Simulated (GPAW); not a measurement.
Planning a run of GPAW 26.7.0 on MgF2 (Sellaite). The input:

```python
import json
import numpy as np
from gpaw.mpi import world
from ase import Atoms
from gpaw import GPAW, PW, FermiDirac

atoms = Atoms(['Mg', 'Mg', 'F', 'F', 'F', 'F'],
    cell=[[4.6250000000, 0.0000000000, 0.0000000000],
      [0.0000000000, 4.6250000000, 0.0000000000],
      [0.0000000000, 0.0000000000, 3.0520000000]],
    scaled_positions=[[0.0000000000, 0.0000000000, 0.0000000000],
      [0.5000000000, 0.5000000000, 0.5000000000],
      [0.3030000000, 0.3030000000, 0.0000000000],
      [0.1970000000, 0.8030000000, 0.5000000000],
      [0.6970000000, 0.6970000000, 0.0000000000],
      [0.8030000000, 0.1970000000, 0.5000000000]],
    pbc=(True, True, True))
calc = GPAW(mode=PW(600),
    xc='LDA',
    kpts={'size': (6, 6, 8), 'gamma': True},
    occupations=FermiDirac(0.001),
    nbands=-9,
    convergence={'density': 1e-6, 'bands': -3},
    maxiter=100,
    txt='gs.txt')
atoms.calc = calc
res = {'energy': atoms.get_potential_energy()}
kpts = calc.get_ibz_k_points()
res['kpts'] = kpts
res['eigenvalues'] = [calc.get_eigenvalues(kpt=k) for k in range(len(kpts))]
res['n_electrons'] = calc.get_number_of_electrons()
calc.write('gs.gpw')

if world.rank == 0:
    with open('result.json', 'w') as f:
        json.dump(res, f, default=lambda x: x.tolist())
```

```sh
mpirun -n 4 gpaw python run.py
```

How long will it take on 4 MPI ranks of Arm Neoverse V2, shared host, and how much memory?

It took 23 s; on shared hardware allow 11 s to 46 s. Peak host memory was 0.77 GiB.

[Paths, hosts, dates, memory and timing lines, banners, echoed tables and standing remarks are left out of the program output.]

[Logs are printed without paths, hosts, clocks, repeated set-up lines and the standing remarks that a program may print on its own settings, such as how far it seeks lower states.]

[Runs of the session that timed out or met a known fault of the program may be left out.]

[Hosts, paths, dates, database ids (printed as entryN), source tags and the programs' standing remarks are cut or masked in the printed files.]
